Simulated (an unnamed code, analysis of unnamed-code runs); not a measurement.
**Reproducing a measured hyperfine coupling: H centre (neutral interstitial F) in CaF2**

How near does this set-up come to the measured hyperfine coupling? Subject: H centre (neutral interstitial F) in CaF2. Set-up: PBE0, 96-site cell, PBE lattice, 420 eV, k: the zone centre alone, relaxed with the hybrid. The model is a cell of 96 host atoms with 1 F put in. The isotropic coupling follows from the spin density at the nucleus, the nuclear g-factor and the total spin. Exact exchange opens the gap, stiffens bonds and lessens the self-interaction error, at many times the cost.

What was measured. 19F on the interstitial side, contact part, printed as 230 G: 644.6 MHz, by EPR (spin resonance) (quoted in “Geometry and charge distribution of H centres in the fluorite structure”, 1981, S Parker, K S Song, C R A Catlow and A M Stoneham, quoting earlier work (1974)). 19F on the lattice side, contact part, printed as 221 G: 619.4 MHz, by EPR (spin resonance) (quoted in “Geometry and charge distribution of H centres in the fluorite structure”, 1981, S Parker, K S Song, C R A Catlow and A M Stoneham, quoting earlier work (1974)). The runs below try to reproduce this.

Calculated with the unnamed code; plane-wave PAW DFT, PBE0; relaxation of all atoms of a defect supercell.

In doubt: the hybrid run may have settled on a false gap or state (step 2), so the values of those runs are not to be relied on.

**1. The structure**

The cell holds 97 atoms: 32 Ca and 65 F. Its edges and angles: a = 11.021 Å, b = 11.021 Å, c = 11.021 Å, α = 90.0°, β = 90.0°, γ = 90.0°. It derives from CaF2 (space group Fm-3m). Nearest the centre at fractional (0.333, 0.333, 0.333): F97 at 0.81 Å, F12 at 1.16 Å, Ca27 at 2.25 Å, Ca16 at 2.25 Å, Ca50 at 2.25 Å, F6 at 2.38 Å, F7 at 2.38 Å, F8 at 2.38 Å.

The host's primitive cell comes from a first run (plane-wave PAW DFT, PBE; relaxation of the host's cell and atoms): vectors of 3.896, 3.896 and 3.896 Å. That is 13.94 Å³ an atom, 2.7 % over the diffraction cell's volume. The supercell is built on it.

**2. Relaxation, charge 0**

Every later number rests on the structure around the defect, so the atoms are relaxed at the host's lattice first.

File relax/input.yaml:

```yaml
relax:
  f_tol: 0.02
  max_steps: 80
  escape_saddle: false
crystal:
  lattice:
    - [11.02087041, 0.0, 0.0]
    - [0.0, 11.02087041, 0.0]
    - [0.0, 0.0, 11.02087041]
  atoms:
    - { symbol: Ca, position: [0.0, 0.0, 0.0] }
    - { symbol: Ca, position: [0.0, 0.25, 0.25] }
    - { symbol: Ca, position: [0.25, 0.0, 0.25] }
    - { symbol: Ca, position: [0.25, 0.25, 0.0] }
    - { symbol: F, position: [0.125, 0.125, 0.125] }
    - { symbol: F, position: [0.125, 0.375, 0.375] }
    - { symbol: F, position: [0.375, 0.125, 0.375] }
    - { symbol: F, position: [0.375, 0.375, 0.125] }
    - { symbol: F, position: [0.125, 0.125, 0.375] }
    - { symbol: F, position: [0.125, 0.375, 0.125] }
    - { symbol: F, position: [0.375, 0.125, 0.125] }
    - { symbol: F, position: [0.393337935, 0.393337935, 0.393337935] }
[... 3 atom lines left out ...]
    - { symbol: Ca, position: [0.25, 0.25, 0.5] }
    - { symbol: F, position: [0.125, 0.125, 0.625] }
[... 2 atom lines left out ...]
    - { symbol: F, position: [0.375, 0.375, 0.625] }
[... 1 atom line left out ...]
    - { symbol: F, position: [0.125, 0.375, 0.625] }
    - { symbol: F, position: [0.375, 0.125, 0.625] }
    - { symbol: F, position: [0.375, 0.375, 0.875] }
[... 2 atom lines left out ...]
    - { symbol: Ca, position: [0.25, 0.5, 0.25] }
[... 1 atom line left out ...]
    - { symbol: F, position: [0.125, 0.625, 0.125] }
[... 1 atom line left out ...]
    - { symbol: F, position: [0.375, 0.625, 0.375] }
[... 1 atom line left out ...]
    - { symbol: F, position: [0.125, 0.625, 0.375] }
[... 1 atom line left out ...]
    - { symbol: F, position: [0.375, 0.625, 0.125] }
    - { symbol: F, position: [0.375, 0.875, 0.375] }
    - { symbol: Ca, position: [0.0, 0.5, 0.5] }
[... 1 atom line left out ...]
    - { symbol: Ca, position: [0.25, 0.5, 0.75] }
    - { symbol: Ca, position: [0.25, 0.75, 0.5] }
    - { symbol: F, position: [0.125, 0.625, 0.625] }
[... 5 atom lines left out ...]
    - { symbol: F, position: [0.375, 0.625, 0.625] }
[... 2 atom lines left out ...]
    - { symbol: Ca, position: [0.5, 0.25, 0.25] }
[... 2 atom lines left out ...]
    - { symbol: F, position: [0.625, 0.125, 0.125] }
    - { symbol: F, position: [0.625, 0.375, 0.375] }
[... 2 atom lines left out ...]
    - { symbol: F, position: [0.625, 0.125, 0.375] }
    - { symbol: F, position: [0.625, 0.375, 0.125] }
[... 1 atom line left out ...]
    - { symbol: F, position: [0.875, 0.375, 0.375] }
    - { symbol: Ca, position: [0.5, 0.0, 0.5] }
    - { symbol: Ca, position: [0.5, 0.25, 0.75] }
[... 1 atom line left out ...]
    - { symbol: Ca, position: [0.75, 0.25, 0.5] }
[... 5 atom lines left out ...]
    - { symbol: F, position: [0.625, 0.375, 0.625] }
[... 2 atom lines left out ...]
    - { symbol: Ca, position: [0.5, 0.5, 0.0] }
    - { symbol: Ca, position: [0.5, 0.75, 0.25] }
    - { symbol: Ca, position: [0.75, 0.5, 0.25] }
[... 1 atom line left out ...]
    - { symbol: F, position: [0.625, 0.625, 0.125] }
[... 3 atom lines left out ...]
    - { symbol: F, position: [0.625, 0.625, 0.375] }
[... 3 atom lines left out ...]
    - { symbol: Ca, position: [0.5, 0.5, 0.5] }
[... 11 atom lines left out ...]
    - { symbol: F, position: [0.290438, 0.290438, 0.290438] }
basis:
  ecutwfc: 420
  xc_grid: 2
hamiltonian:
  xc: pbe0
kpoints:
  mp_grid: { grid: [1, 1, 1] }
magnetization:
  spin_polarized: true
  initial_magnetization: 1
  spin_locking: { lock_magnetization: hard }
scf:
  occupations: { method: fermi_dirac, width: 0.01 }
  max_iter: 120
output:
  forces: true
checkpoint:
  write: "../relax.run"
  compress: false
  write_wavefunctions: true
  write_every: 100000
```

Command:

```
$ dft run input.yaml --threads 4 --pin off --max-ram 14131MiB --backend cpu --events-out ev --progress --plain --runs-dir out
```

Numbers of over 12 decimals in the logs are rounded to 6 here.

Output:

```text
[... repeated set-up lines and file paths are left out, and long positions are rounded to six places ...]
Engine: dft, aarch64-unknown-linux-gnu
Pseudopotentials: kind: paw
Pseudopotential: Ca, paw, valence charge 10, recommended cutoff 420 eV (normal), Ca.paw
Pseudopotential: F, paw, valence charge 7, recommended cutoff 420 eV (normal), F.paw
Functional definition: PBE0
  parameter a = 0.25
  parameter kappa = 0.804
  parameter beta = 0.066725
  exchange = (1 - a)*pbe_x(kappa = kappa, mu = beta*pi^2/3) + a*exact_x
  correlation = pbe_c(beta = beta)
Crystal: 97 atoms, lattice volume = 1338.590 Å³
Basis set: ecut = 420 eV, 26145 PW (Γ), exchange–correlation on 150×150×150 points (8 copies of the dense FFT grid, shifted against one another)
Bands: 485, of which v1, the nominal top of the filled ones, is band 388 counted from 1 (387 counted from 0)
Symmetry: 6 space group operations
Space group: R3m (ITA 160), of the structure as read, at distance tolerance 1.1e-4 Å
Magnetic group: BNS 160.65 (UNI 1295), of the structure as read, at distance tolerance 1.1e-4 Å
k-points: 1
Non-local potential: Ca, projectors of the file, l = 0: 3, l = 1: 2, l = 2: 2
Non-local potential: F, projectors of the file, l = 0: 2, l = 1: 2, l = 2: 1
PAW form: soft (Blöchl's): semilocal exchange-correlation on the pseudo side does not see the compensation charge
PAW frozen core: Ca, regenerated for the run's functional, and the local potential with it (the file was generated under x = pbe(κ = 0.804, μ = 0.219515), c = pbe(β = 0.066725))
PAW frozen core: F, regenerated for the run's functional, and the local potential with it (the file was generated under x = pbe(κ = 0.804, μ = 0.219515), c = pbe(β = 0.066725))
PAW one-centre angular grid: Ca, 110 points (default); XC on 64 Gauss nodes
PAW one-centre angular grid: F, 110 points (default); XC on 64 Gauss nodes
Initial density: superposition of atomic densities (chi_scale 0.1, normalization cell, long waves kept (reshape's long-wave potential 0.35 eV rms))
Starting moments: Σ|m| = 1 μB on 97 of 97 sites
Initial wavefunctions: pseudopotential atomic-orbital guess
Functional: x = pbe(κ = 0.804, μ = 0.219515), c = pbe(β = 0.066725), warm-up for x = 0.75 pbe(κ = 0.804, μ = 0.219515) + 0.25 exact, c = pbe(β = 0.066725)
iter 1 solved again at ethr=4.43e-2 eV; its pass at ethr=1.00e-1 eV (dr2=3.43e2 eV) is discarded
SCF iter   1: F=—  HF=-110976.773343 eV  |F-HF|=—  |Δ(HF+E_count)|=         —  Δρ=8.16e-2 (↑7.86e-2 ↓8.16e-2)  dr2=3.46e2  dr2_m=8.84e-1  M=1.000 μB ∫|m|=1.086 μB  β_m=0.30  ethr=4.43e-2  ⟨swp⟩=2.0  Hψ=5506  notcnv=0
preconditioner: auto → none  [insulator: Δε(μ)=0.452 eV  Ē_g=6.418 eV  σ=0.010 eV  W_gap=1.00  n_scr=364 (ndim 8)  ℏωp=20.1 eV  f_vac=0.000  D(μ)=0.00/eV (n_scr^D=0)]
SCF iter   2: F=—  HF=-110884.961970 eV  |F-HF|=—  |Δ(HF+E_count)|=    9.18e1  Δρ=2.54e-2 (↑2.30e-2 ↓2.54e-2)  dr2=3.49e1  dr2_m=1.09e-1  M=1.000 μB ∫|m|=1.048 μB  β_m=0.30  ethr=4.43e-2  ⟨swp⟩=6.0  Hψ=2929  notcnv=0
SCF iter   3: F=—  HF=-110878.945619 eV  |F-HF|=—  |Δ(HF+E_count)|=    6.02e0  Δρ=1.98e-2 (↑1.05e-2 ↓1.98e-2)  dr2=1.14e1  dr2_m=8.61e-1  M=1.000 μB ∫|m|=1.068 μB  β_m=0.35  ethr=4.50e-3  ⟨swp⟩=16.0  Hψ=2979  notcnv=0  defer=39
SCF iter   4: F=—  HF=-110876.945872 eV  |F-HF|=—  |Δ(HF+E_count)|=    2.00e0  Δρ=1.19e-2 (↑7.59e-3 ↓1.19e-2)  dr2=3.86e0  dr2_m=2.43e-1  M=1.000 μB ∫|m|=1.067 μB  β_m=0.37  ethr=1.47e-3  ⟨swp⟩=20.0  Hψ=2798  notcnv=3
SCF iter   5: F=—  HF=-110877.831331 eV  |F-HF|=—  |Δ(HF+E_count)|=   8.85e-1  Δρ=1.23e-2 (↑4.98e-3 ↓1.23e-2)  dr2=2.36e0  dr2_m=3.65e-1  M=1.000 μB ∫|m|=1.102 μB  β_m=0.32  ethr=4.98e-4  ⟨swp⟩=14.5  Hψ=3256  notcnv=0  defer=9
SCF iter   6: F=—  HF=-110877.553008 eV  |F-HF|=—  |Δ(HF+E_count)|=   2.78e-1  Δρ=8.74e-3 (↑2.85e-3 ↓8.74e-3)  dr2=7.24e-1  dr2_m=2.46e-1  M=1.000 μB ∫|m|=1.100 μB  β_m=0.47  ethr=3.04e-4  ⟨swp⟩=7.5  Hψ=2212  notcnv=0
SCF iter   7: F=—  HF=-110877.601348 eV  |F-HF|=—  |Δ(HF+E_count)|=   4.83e-2  Δρ=6.38e-3 (↑1.90e-3 ↓6.38e-3)  dr2=5.50e-1  dr2_m=1.18e-1  M=1.000 μB ∫|m|=1.096 μB  β_m=0.43  ethr=9.34e-5  ⟨swp⟩=7.0  Hψ=2634  notcnv=0
iter 8 solved again at ethr=4.78e-6 eV; its pass at ethr=7.09e-5 eV (dr2=3.70e-2 eV) is discarded
SCF iter   8: F=—  HF=-110877.542042 eV  |F-HF|=—  |Δ(HF+E_count)|=   5.93e-2  Δρ=2.46e-3 (↑9.08e-4 ↓2.46e-3)  dr2=3.76e-2  dr2_m=2.66e-2  M=1.000 μB ∫|m|=1.089 μB  β_m=0.49  ethr=4.78e-6  ⟨swp⟩=13.0  Hψ=4953  notcnv=0  defer=68
SCF iter   9: F=—  HF=-110877.545456 eV  |F-HF|=—  |Δ(HF+E_count)|=   3.41e-3  Δρ=1.39e-3 (↑3.19e-4 ↓1.39e-3)  dr2=1.32e-2  dr2_m=7.78e-3  M=1.000 μB ∫|m|=1.089 μB  β_m=0.52  ethr=4.78e-6  ⟨swp⟩=17.0  Hψ=2781  notcnv=0  defer=15
SCF iter  10: F=—  HF=-110877.545509 eV  |F-HF|=—  |Δ(HF+E_count)|=   5.23e-5  Δρ=8.37e-4 (↑1.59e-4 ↓8.37e-4)  dr2=5.29e-3  dr2_m=2.63e-3  M=1.000 μB ∫|m|=1.089 μB  β_m=0.53  ethr=1.70e-6  ⟨swp⟩=12.5  Hψ=2269  notcnv=0  defer=3
SCF iter  11: F=—  HF=-110877.545128 eV  |F-HF|=—  |Δ(HF+E_count)|=   3.80e-4  Δρ=3.75e-4 (↑9.18e-5 ↓3.75e-4)  dr2=1.18e-3  dr2_m=5.23e-4  M=1.000 μB ∫|m|=1.088 μB  β_m=0.52  ethr=6.82e-7  ⟨swp⟩=10.5  Hψ=2313  notcnv=0  defer=2
SCF iter  12: F=—  HF=-110877.545044 eV  |F-HF|=—  |Δ(HF+E_count)|=   8.45e-5  Δρ=7.64e-5 (↑3.29e-5 ↓7.64e-5)  dr2=1.13e-4  dr2_m=1.38e-5  M=1.000 μB ∫|m|=1.087 μB  β_m=0.47  ethr=1.52e-7  ⟨swp⟩=8.0  Hψ=2039  notcnv=0  defer=2
SCF iter  13: F=—  HF=-110877.545031 eV  |F-HF|=—  |Δ(HF+E_count)|=   1.34e-5  Δρ=2.79e-5 (↑2.18e-5 ↓2.79e-5)  dr2=1.14e-5  dr2_m=3.83e-6  M=1.000 μB ∫|m|=1.088 μB  β_m=0.52  ethr=1.46e-8  ⟨swp⟩=6.0  Hψ=2051  notcnv=0  defer=7
SCF iter  14: F=—  HF=-110877.545031 eV  |F-HF|=—  |Δ(HF+E_count)|=   8.52e-7  Δρ=1.61e-5 (↑9.39e-6 ↓1.61e-5)  dr2=2.64e-6  dr2_m=1.03e-6  M=1.000 μB ∫|m|=1.088 μB  β_m=0.53  ethr=1.47e-9  ⟨swp⟩=5.5  Hψ=2211  notcnv=0
SCF iter  15: F=—  HF=-110877.545032 eV  |F-HF|=—  |Δ(HF+E_count)|=   1.06e-7  Δρ=4.76e-6 (↑4.14e-6 ↓4.76e-6)  dr2=2.88e-7  dr2_m=1.35e-7  M=1.000 μB ∫|m|=1.087 μB  β_m=0.53  ethr=3.41e-10  ⟨swp⟩=4.0  Hψ=2252  notcnv=0
SCF iter  16: F=-110877.545031 eV  HF=-110877.545032 eV  |F-HF|=5.17e-8  |Δ(HF+E_count)|=  2.91e-10  Δρ=2.08e-6 (↑1.81e-6 ↓2.08e-6)  dr2=6.99e-8  dr2_m=2.30e-8  M=1.000 μB ∫|m|=1.087 μB  ethr=3.71e-11  ⟨swp⟩=4.0  Hψ=2354  notcnv=0
SCF 1 converged in 16 iterations: F = -110877.545031 eV  dr2 = 6.99e-8
  greatest PAW one-centre occupation: 0.995 electrons in one spin orbital (limit 2), on the Ca atom at site 84 (counted from 0), in its partial waves of l = 0
[...]
iter 7 solved again at ethr=2.32e-10 eV; its pass at ethr=2.80e-8 eV (dr2=1.80e-6 eV) is discarded
SCF iter   7: F=-110910.765135 eV  HF=-110910.765136 eV  |F-HF|=1.17e-6  |Δ(HF+E_count)|=   4.79e-5  Δρ=1.37e-5 (↑8.81e-6 ↓1.37e-5)  dr2=2.06e-6  dr2_m=8.03e-7  M=1.000 μB ∫|m|=1.134 μB  ethr=2.32e-10  ⟨swp⟩=4.0  Hψ=4163  notcnv=0
SCF 18 stopped early in 7 iterations: F = -110910.765135 eV  dr2 = 2.06e-6
  Residual-converged pass: ⟨swp⟩=3.0  Hψ=1747  notcnv=0  max |occ|·‖R‖ = 6.4e-6 eV (tolerance 6.7e-6 eV)  dr2=2.07e-6  dr2_m=8.03e-7  dr2_onsite=1.95e-7  max |Δocc| = 0.0e0
hybrid outer 1: dexx = +2.704e-1 eV, tail = 3.93e-4 eV
SCF iter   1: F=—  HF=-110910.757629 eV  |F-HF|=—  |Δ(HF+E_count)|=         —  Δρ=2.31e-5 (↑2.31e-5 ↓2.27e-5)  dr2=2.76e-5  dr2_m=6.49e-7  M=1.000 μB ∫|m|=1.134 μB  β_m=0.30  ethr=2.54e-7  ⟨swp⟩=9.0  Hψ=2579  notcnv=0
SCF iter   2: F=—  HF=-110910.757632 eV  |F-HF|=—  |Δ(HF+E_count)|=   3.33e-6  Δρ=1.79e-5 (↑1.79e-5 ↓1.62e-5)  dr2=1.30e-5  dr2_m=3.58e-7  M=1.000 μB ∫|m|=1.134 μB  β_m=0.51  ethr=3.37e-9  ⟨swp⟩=5.0  Hψ=1871  notcnv=0
SCF iter   3: F=—  HF=-110910.757628 eV  |F-HF|=—  |Δ(HF+E_count)|=   3.73e-6  Δρ=8.01e-6 (↑5.81e-6 ↓8.01e-6)  dr2=1.45e-6  dr2_m=2.12e-7  M=1.000 μB ∫|m|=1.134 μB  β_m=0.55  ethr=1.67e-9  ⟨swp⟩=4.0  Hψ=2191  notcnv=0
SCF iter   4: F=—  HF=-110910.757628 eV  |F-HF|=—  |Δ(HF+E_count)|=   3.18e-7  Δρ=3.40e-6 (↑3.40e-6 ↓2.75e-6)  dr2=1.11e-7  dr2_m=3.58e-8  M=1.000 μB ∫|m|=1.134 μB  β_m=0.66  ethr=1.63e-10  ⟨swp⟩=5.0  Hψ=2182  notcnv=0
SCF iter   5: F=—  HF=-110910.757628 eV  |F-HF|=—  |Δ(HF+E_count)|=   4.47e-8  Δρ=3.06e-6 (↑8.67e-7 ↓3.06e-6)  dr2=1.42e-7  dr2_m=2.60e-8  M=1.000 μB ∫|m|=1.134 μB  β_m=0.66  ethr=1.39e-11  ⟨swp⟩=5.0  Hψ=2295  notcnv=0
SCF iter   6: F=—  HF=-110910.757628 eV  |F-HF|=—  |Δ(HF+E_count)|=   2.32e-8  Δρ=8.64e-7 (↑3.76e-7 ↓8.64e-7)  dr2=8.68e-9  dr2_m=2.78e-9  M=1.000 μB ∫|m|=1.134 μB  β_m=0.74  ethr=1.39e-11  ⟨swp⟩=4.5  Hψ=1860  notcnv=0
SCF iter   7: F=-110910.757628 eV  HF=-110910.757628 eV  |F-HF|=2.62e-10  |Δ(HF+E_count)|=   1.34e-9  Δρ=1.97e-7 (↑1.20e-7 ↓1.97e-7)  dr2=3.94e-10  dr2_m=2.27e-10  M=1.000 μB ∫|m|=1.134 μB  ethr=4.05e-12 (applied; sched 1.02e-12)  ⟨swp⟩=5.0  Hψ=1793  notcnv=0
SCF 19 converged in 7 iterations: F = -110910.757628 eV  dr2 = 3.94e-10
  Residual-converged pass: ⟨swp⟩=2.0  Hψ=1745  notcnv=0  max |occ|·‖R‖ = 7.4e-7 eV (tolerance 1.1e-6 eV)  dr2=4.30e-10  dr2_m=2.27e-10  dr2_onsite=5.85e-11  max |Δocc| = 0.0e0
hybrid outer 2: dexx = +1.100e-5 eV, tail = 1.23e-7 eV, Δε = 2.67e-3 eV (about 5.03e-5 eV left of the loop's levels), ΔF = 1.34e-1 eV/Å (tail 1.16e-2)
SCF iter   1: F=—  HF=-110910.757629 eV  |F-HF|=—  |Δ(HF+E_count)|=         —  Δρ=8.73e-7 (↑7.83e-7 ↓8.73e-7)  dr2=1.57e-8  dr2_m=9.50e-10  M=1.000 μB ∫|m|=1.134 μB  β_m=0.30  ethr=7.96e-11  ⟨swp⟩=18.5  Hψ=3737  notcnv=0
SCF iter   2: F=-110910.757629 eV  HF=-110910.757629 eV  |F-HF|=4.86e-9  |Δ(HF+E_count)|=   2.02e-9  Δρ=5.98e-7 (↑5.58e-7 ↓5.98e-7)  dr2=6.79e-9  dr2_m=4.75e-10  M=1.000 μB ∫|m|=1.134 μB  ethr=4.10e-12 (applied; sched 1.96e-12)  ⟨swp⟩=5.5  Hψ=1778  notcnv=0  defer=1
SCF 20 converged in 2 iterations: F = -110910.757629 eV  dr2 = 6.79e-9
  Residual-converged pass: ⟨swp⟩=3.0  Hψ=1719  notcnv=0  max |occ|·‖R‖ = 9.2e-7 eV (tolerance 1.0e-6 eV)  dr2=6.87e-9  dr2_m=4.78e-10  dr2_onsite=9.50e-10  max |Δocc| = 0.0e0
hybrid outer 3: dexx = +3.815e-9 eV, tail = 1.64e-8 eV, Δε = 2.76e-5 eV (about 1.28e-5 eV left of the loop's levels), ΔF = 3.37e-3 eV/Å (tail 1.78e-3)
this state was not tested for a lower state beside it, because the functional holds exact exchange (a hybrid, or Hartree-Fock), whose exchange loop this test does not read (fock_operator); [...]
relax step   7: F+E_penalty+E_count = -110910.75762862 eV  Δ(F+E_penalty+E_count) = -6.706e-3 eV  max|allowed force component| = 1.193e-2 eV/Å  Δτ_max = 0.0258 Å  (16 SCF iters, accepted)
hybrid SCF converged: 3 outer / 16 inner (+0 warm-up), last move |dexx| = 3.82e-9 eV, tail = 1.64e-8 eV
Magnetization: 1.0000 μB (388.0000 up, 387.0000 down)
Absolute magnetization: 1.1371 μB (∫|ρ↑−ρ↓|, with the PAW one-centre terms)
Spin contamination: 0.0054 ħ² per cell (⟨S²⟩ above its minimum at these occupations)
Per-site moments (μB) at R_I (Å): [(8.48688975126929e-5, 0.981589), (-0.000150284, 0.979978), (-0.000150284, 0.979978), [... 94 left out ...]
Free energy (F): -110910.757629 eV
Harris-Foulkes:  -110910.757629 eV  (|F-HF|=4.86e-9)
Internal energy: -110910.757629 eV  (E = F + TS)
E sigma→0 (E₀):  -110910.757629 eV
Fermi energy:    3.194525 (↑ 6.128043, ↓ 3.191697) eV
--- Per-component energies (eV) ---
  E_band       = -8200.220339
  E_kinetic    = 22501.440801
  E_local      = -58416.120166  (includes V_loc(G=0)·N_el)
  E_nonlocal   = 6701.183649
  E_hartree    = 20866.532663
  E_xc         = -7433.163944
  E_vxc        = -9409.096835  (∫ρ·V_xc dr)
  E_exx        = -2985.390420  (= α·E_x^exact, valence–valence)
  E_paw        = -39785.060062  (= ΣΔE_a)
  E_vpaw       = -5340.044416  (= ΣTr[D̂ρ^β])
  E_aug_tail   = 0.132461  (compensation charges beyond the density's cutoff)
  E_ewald      = -52353.802553
  E_core_change = -6.510059  (= ΣΔE_core)
  E_smearing   = -0.000000  (= −TS)
  E_closure    = 0.000000  (closes the sum)
  Σ components = -110910.757629   (vs F -110910.757629, Δ=0.00e0)
--- Forces (eV/Å), atoms counted from 1 ---
  atom   1  Ca    -0.00590551    -0.00590551    -0.00590551
  atom   2  Ca     0.00016763     0.00227999     0.00227999
  [... 3 atoms left out ...]
  atom   6  F      0.00956814    -0.00517158    -0.00517158
  atom   7  F     -0.00517158     0.00956814    -0.00517158
  atom   8  F     -0.00517158    -0.00517158     0.00956814
  [... 1 atom left out ...]
  atom  10  F     -0.00613074     0.00623050    -0.00613074
  [... 1 atom left out ...]
  atom  12  F     -0.00905017    -0.00905017    -0.00905017
  [... 3 atoms left out ...]
  atom  16  Ca    -0.00423593    -0.00423593     0.00398019
  [... 10 atoms left out ...]
  atom  27  Ca    -0.00423593     0.00398019    -0.00423593
  [... 22 atoms left out ...]
  atom  50  Ca     0.00398019    -0.00423593    -0.00423593
  [... 34 atoms left out ...]
  atom  85  Ca    -0.00122260    -0.00122260    -0.00122260
  [... 11 atoms left out ...]
  atom  97  F     -0.01192773    -0.01192773    -0.01192773
  max |Σ_I F_I| component: 4.69e-5 eV/Å
--- Band table (eV) ---
  k-point 0 ↑: bands = ["-37.2148", "-37.2081", "-37.2081", "-37.1379", [... 432 left out ...] "13.8627", "13.8627", "13.8694", "13.8702"]
  k-point 0 ↓: bands = ["-37.2166", "-37.2102", "-37.2102", "-37.1355", [... 432 left out ...] "13.8635", "13.8635", "13.8707", "13.8707"]
  guard bands above this table: 45 of the run's 485 bands. The solve was not asked for them (output.publish_guard_bands: true or output.eigenvalues: true publishes all)
--- Relaxed structure (7 steps of the walk, 6 accepted, 0 SCFs on fresh bases) ---
  F+E_penalty+E_count = -110910.75762862 eV   max|allowed force component| = 1.193e-2 eV/Å
  atoms:
    - { symbol: Ca, position: [0.001734, 0.001734, 0.001734] }
    - { symbol: Ca, position: [0.000633, 0.252210, 0.252210] }
    [... 3 atoms left out ...]
    - { symbol: F, position: [0.112813, 0.382370, 0.382370] }
    - { symbol: F, position: [0.382370, 0.112813, 0.382370] }
    - { symbol: F, position: [0.382370, 0.382370, 0.112813] }
    [... 1 atom left out ...]
    - { symbol: F, position: [0.121895, 0.379566, 0.121895] }
    [... 1 atom left out ...]
    - { symbol: F, position: [0.371838, 0.371838, 0.371838] }
    [... 3 atoms left out ...]
    - { symbol: Ca, position: [0.245113, 0.245113, 0.501691] }
    [... 10 atoms left out ...]
    - { symbol: Ca, position: [0.245113, 0.501691, 0.245113] }
    [... 22 atoms left out ...]
    - { symbol: Ca, position: [0.501691, 0.245113, 0.245113] }
    [... 34 atoms left out ...]
    - { symbol: Ca, position: [0.504858, 0.504858, 0.504858] }
    [... 11 atoms left out ...]
    - { symbol: F, position: [0.271616, 0.271616, 0.271616] }
```

Elapsed: 1.9 h, on 4 threads of Arm Neoverse V1, shared host; peak memory 6 GiB; 7.5 h of CPU time.

(Continued in part 2 of 2.)

[Logs are printed without paths, hosts, clocks, repeated set-up lines and the standing remarks that a program may print on its own settings, such as how far it seeks lower states.]

[Hosts, paths, dates, database ids (printed as entryN), source tags and the programs' standing remarks are cut or masked in the printed files.]

[For some hosts the program warned that the k-mesh of the response run may be too coarse for force constants and the static dielectric constant; such warnings are not shown here.]
